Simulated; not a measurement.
Consider GaSe (layers cut from the bulk crystal).

The cell holds 4 atoms: 2 Se and 2 Ga. Cell: a = 3.710 Å, b = 3.710 Å, c = 32.800 Å, α = 90.0°, β = 90.0°, γ = 120.0°. It derives from GaSe. Vacuum lies along c.

```xyz
4
Lattice="3.7103 0.0000 0.0000 -1.8551 3.2132 0.0000 0.0000 0.0000 32.8000" Properties=species:S:1:pos:R:3
Se    0.0000    0.0000   14.0108
Ga    0.0000    2.1421   15.1915
Ga    0.0000    2.1421   17.6086
Se    0.0000    0.0000   18.7892
```

The structure was relaxed with PBEsol-D3(BJ). The runs that relaxed it are not among those shown.

Gaps computed with an electronic-structure code without a self-energy: PBEsol 2.29 eV and PBEsol+SOC 2.27 eV.

Estimate the G0W0@PBEsol gap with 6×6×1 mesh, 520 empty bands, screening to 70 eV, PAW set soft_1 files.

About 3.60 eV: on its mesh the run moves the gap from 2.30 eV by +1.30 eV. A band edge moves to another state on the way. Bands and cutoff are finite, so the gap is not at the basis limit. The miss can reach some tenths of an eV and take either sign; the mesh is an error of its own. The mesh in the plane is coarse for a sheet; gap and any exciton binding can still move on denser ones. The many-body steps are scalar-relativistic: spin-orbit coupling is not in them.

Measured cost of this study's runs, whether or not they are used above (GaSe, 4 to 12 atoms, cutoff 420 eV), all on 1 × NVIDIA H100 80GB HBM3 (shared by up to 6 runs) with 3 threads of AMD EPYC 7R13 (Zen 3), shared host:

| run | level | k-mesh | empty bands | screening cutoff | frequencies | runs | wall time |
| --- | --- | --- | --- | --- | --- | --- | --- |
| SCF and bands | PBEsol | 6×6×1 | – | – | – | 3 | 10 to 15 s each |
| SCF | PBEsol | 9×9×1 | – | – | – | 3 | 8.3 to 17 s each |
| G0W0 | PBEsol | 6×6×1 | 207 to 1008 | 38 eV to 70 eV | contour deformation | 6 | 19 s to 2.2 min each |
| SCF and bands | HSE06 | 6×6×1 | – | – | – | 3 | 32 s to 2.8 min each |
| SCF and bands | PBEsol, spin-orbit | 6×6×1 | – | – | – | 3 | 5.9 to 18 s each |

[Paths, hosts, dates, memory and timing lines, banners, echoed tables and standing remarks are left out of the program output.]

[Logs are printed without paths, hosts, clocks, repeated set-up lines and the standing remarks that a program may print on its own settings, such as how far it seeks lower states.]

[Runs of the session that timed out or met a known fault of the program may be left out.]

[Cells called generated may have been cut or substituted from an entry of the Crystallography Open Database or the Materials Project.]

[Hosts, paths, dates, database ids (printed as entryN), source tags and the programs' standing remarks are cut or masked in the printed files.]
